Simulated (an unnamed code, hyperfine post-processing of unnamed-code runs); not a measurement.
# From spin density to shift: 7Li in LiNiPO4

A spin-polarised calculation (DFT, PBEsol+U, plane-wave PAW, default files (PAW set soft_2), collinear spin, scalar-relativistic; the unnamed code) with all Ni moments parallel (S = 1 each) puts a spin density ρ↑ − ρ↓ of -0.002272 e/Å³, counted along the moments, at one Li nucleus (6 Ni through links of 94° (4) and 115 to 123° (4)). Take g = 2, spin-only moments and Θ = -60 K (measured); γ/2π of 7Li is 16.5483 MHz/T.

**Task.** Find the contact field, the hyperfine constant and the contact shift at 298 K and 270 K, supposing that the crystal is a paramagnet with these local moments at both.

1. A spin density ρ_s carries a moment density μB ρ_s, and the contact field is B_c = (2μ₀/3) μB ρ_s. For 1 e/Å³ that is 7.769 T, so B_c = -0.01765 T.

2. With H = A S·I summed over the ions, A = γB_c/(2πS) = 16.5483 × −0.01765 / 1 = -0.292 MHz.

3. In a field B0 the paramagnet reaches only a fraction of saturation, M/M_sat = g μB (S + 1) B0 / [3 k_B (T − Θ)]. At 298 K this is 2.5017e-03 per tesla, or 1.18 % at 4.7 T.

4. The shift is that fraction of B_c over B0, so B0 drops out: δ = -0.01765 × 2.5017e-03 × 10⁶ = -44 ppm at 298 K.

5. At 270 K it scales by (298 − Θ)/(270 − Θ) = 1.085, to -48 ppm.

6. The sign says that the spin at the nucleus is opposite to the Ni moments, as where spin polarisation outweighs delocalisation. Over this level and the 2 others of the session's ladder with the same moment and an open gap (any hybrids aside), the field runs from -0.0307 to -0.0157 T. Orbital and pseudocontact parts are not included.

The run (unnamed code, SCF and fields at the nuclei, PBEsol+U, spin-polarised, LiNiPO4, 28 atoms, k-mesh 2×4×5, cutoff 420 eV) took 24 s on 4 threads of Intel Xeon 6975P-C (Granite Rapids), shared host.

[Hosts, paths, dates, database ids (printed as entryN), source tags and the programs' standing remarks are cut or masked in the printed files.]
